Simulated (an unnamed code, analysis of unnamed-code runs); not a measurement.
# Ca_B in BN (F-43m), charge −1, part 2 of 2

One charge state (−1) of a substitutional impurity in BN (F-43m), run in a cell of 216 host atoms with 1 B taken out and 1 Ca put in.

unnamed code; plane-wave PAW DFT, r2SCAN; relaxation and single points of a defect supercell at fixed charge in a uniform background.

So far: The starting structure; Geometry, r2SCAN.

## (2) Geometry, r2SCAN (continued)

Level of this step: plane-wave PAW DFT, r2SCAN; relaxation of all atoms of a defect supercell at fixed charge in a uniform background (unnamed code).

Relaxation path:

```csv
step,energy less that of the first step (eV),largest force component (eV/Å)
1,0.0000,19.1281
2,-21.1954,9.8810
3,-29.4966,2.0244
4,-30.0355,0.0513
5,-30.0355,0.0515
6,-30.0368,0.0160
7,-30.0369,0.0003
```

The atoms that moved most (Å, from the sites as typed, ahead of the random displacement):

```csv
atom,dx,dy,dz,length
N118,-0.230,0.230,-0.230,0.399
N119,0.230,0.230,0.230,0.399
N112,0.230,-0.230,-0.230,0.399
N109,-0.230,-0.230,0.230,0.399
B139,-0.055,0.047,-0.047,0.086
B186,0.047,0.047,0.055,0.086
B185,0.047,0.055,0.047,0.086
B115,0.055,0.047,0.047,0.086
```

The largest force component ends at 0.0003 eV/Å, within the tolerance of 0.01 eV/Å. The energy fell by 30.04 eV, counted from the randomly displaced start.

Neighbours of Ca116 at the end:

| atom | distance (Å) |
| --- | --- |
| N109 | 1.962 |
| N118 | 1.962 |
| N119 | 1.962 |
| N112 | 1.962 |
| B114 | 2.620 |
| B137 | 2.620 |
| B113 | 2.620 |
| B115 | 2.620 |
| B107 | 2.620 |
| B186 | 2.620 |
| B106 | 2.620 |
| B139 | 2.620 |
| B185 | 2.620 |
| B178 | 2.620 |
| B131 | 2.620 |
| B209 | 2.620 |

## (3) Levels and charges at this geometry

This run also reports how far each state near the gap is spread.

File qm1.point/input.yaml:

```yaml
crystal:
  checkpoint: "../qm1.relax_smeared.run"
  host: checkpoint
total_charge: -1
basis:
  ecutwfc: 500
  xc_grid: 2
hamiltonian:
  xc: r2scan
kpoints:
  mp_grid: { grid: [1, 1, 1] }
scf:
  occupations: { method: fermi_dirac, width: 0.01 }
  max_iter: 60
output:
  forces: true
  eigenvalues: true
  charged_corrections:
    epsilon: 4.63
    static_epsilon: 6.92
    defect_position: [0.5, 0.5, 0.666667]
  eigenstates: { localisation: true }
  populations: true
  band_densities: [{ bands: [v1, v1] }, { bands: [c1, c1] }]
  write_density: true
  write_potential: true
  volumetric_format: npy
checkpoint:
  read: "../qm1.relax_smeared.run"
  write: "../qm1.point.run"
  compress: false
  write_wavefunctions: false
  write_every: 100000
```

On the command line:

```bash
> dft run input.yaml --threads 12 --pin off --max-ram 56524MiB --backend cuda --events-out ev --progress --plain --runs-dir out
```

The log of the run:

```text
Warning: the atoms were moved onto the symmetric positions of the space group found under crystal.symmetry.tolerance 1.0e-5 (fractional; no operation is sought that the atoms, as they stand in a round [...]
Warning: checkpoint.read: the run can stay near the saved state's solution: 108 site(s) moved relative to the saved geometry (max |Δs| = 4.898e-6 fractional); the SCF starts from the saved state under [...]
[...]
SCF 1 converged in 2 iterations: F = -60394.041947 eV  dr2 = 1.31e-9
[...]
SCF converged after 2 iterations
[...]
spilling = 0.004255 (of n_electrons = 872.000000)
--- Band densities, each state counted as filled ---
[...]
```

It took 3.9 s on 1 × NVIDIA GB200 with 12 threads of Arm Neoverse V2, shared host; peak memory 1.6 GiB.

From eigenstates.tsv, first k-point; energies on the run's zero. The participation number counts the atoms that a state is spread over, of 216; bands count from 0.

```csv
spin,band,energy (eV),occupation,participation,largest share on,share
both,430,11.120,2.00,146.4,N119,0.02
both,431,11.120,2.00,146.7,N112,0.02
both,432,11.512,2.00,11.3,N109,0.14
both,433,11.932,2.00,6.4,N109,0.37
both,434,11.932,2.00,6.7,N119,0.34
both,435,11.932,2.00,7.0,N118,0.32
both,436,16.198,0.00,201.1,Ca116,0.01
both,437,16.198,0.00,199.4,Ca116,0.01
both,438,16.198,0.00,199.4,Ca116,0.01
both,439,17.392,0.00,168.1,B107,0.01
both,440,17.392,0.00,168.1,B106,0.01
```

Under r2SCAN at the zone centre alone, the highest filled state is spread over 7 of 216 atoms, and the lowest empty one, 4.27 eV above it, is spread over 201 of 216 atoms.

From the caveats of place-levels on the r2SCAN run of this state at the zone centre alone, each cut to its opening words:

- charge −1: it parts from the run at its places by a charge that spreads by about 2 Å along one vector (1.9 Å or more is wide), by its potential at epsilon 4.63, taken for [...]
- charge −1: its only k-point is the zone centre, where a defect's energies can be off by tenths of an eV or more

## (4) Summary of results

```json
{"charge": "−1", "total moment": "none, the run has no spin polarisation", "energy gained in the first finished relaxation of this state as set up": "30.04 eV, from the randomly displaced start", "largest displacement from the ideal sites": "0.40 Å", "neighbours of Ca116": "N 1.96, N 1.96, N 1.96, N 1.96, B 2.62, B 2.62, B 2.62, B 2.62, B 2.62, B 2.62, B 2.62, B 2.62, B 2.62, B 2.62 Å", "move of Ca116 off its site": "0.00 Å", "highest filled state at the first k-point": "spread over 7 of 216 atoms", "lowest empty state at the first k-point": "4.27 eV above it, spread over 201 of 216 atoms"}
```

In words: At charge −1 the cell relaxes by 30.04 eV from its start (a figure that depends in part on that start) in its first finished relaxation; after the last one (r2SCAN) atoms stand up to 0.40 Å from the ideal sites; at the first k-point the highest filled state is spread over 7 of 216 atoms and the lowest empty one lies 4.27 eV above it. place-levels (r2SCAN) holds charge −1 at 0 μB, and puts (0/−1) at 1.02 eV above the valence top, with a gap of 5.00 eV. The energy fell by 30.037 eV from the randomly displaced start; against the sites as typed, N118 ends farthest off, by 0.40 Å. Against a neutral run at the same places, place-levels reads the difference in charge as wide (1.97 Å where it is widest against the cell, wide from 1.88 Å); the carrier so read can be that of either run. Keep in mind: r2SCAN makes the gap too small and tends to spread out bound carriers.

[Logs are printed without paths, hosts, clocks, repeated set-up lines and the standing remarks that a program may print on its own settings, such as how far it seeks lower states.]

[Hosts, paths, dates, database ids (printed as entryN), source tags and the programs' standing remarks are cut or masked in the printed files.]

[A defect's name tells the site on which it was built; relaxed atoms can leave that site.]

[For some hosts the program warned that the k-mesh of the response run may be too coarse for force constants and the static dielectric constant; such warnings are not shown here.]
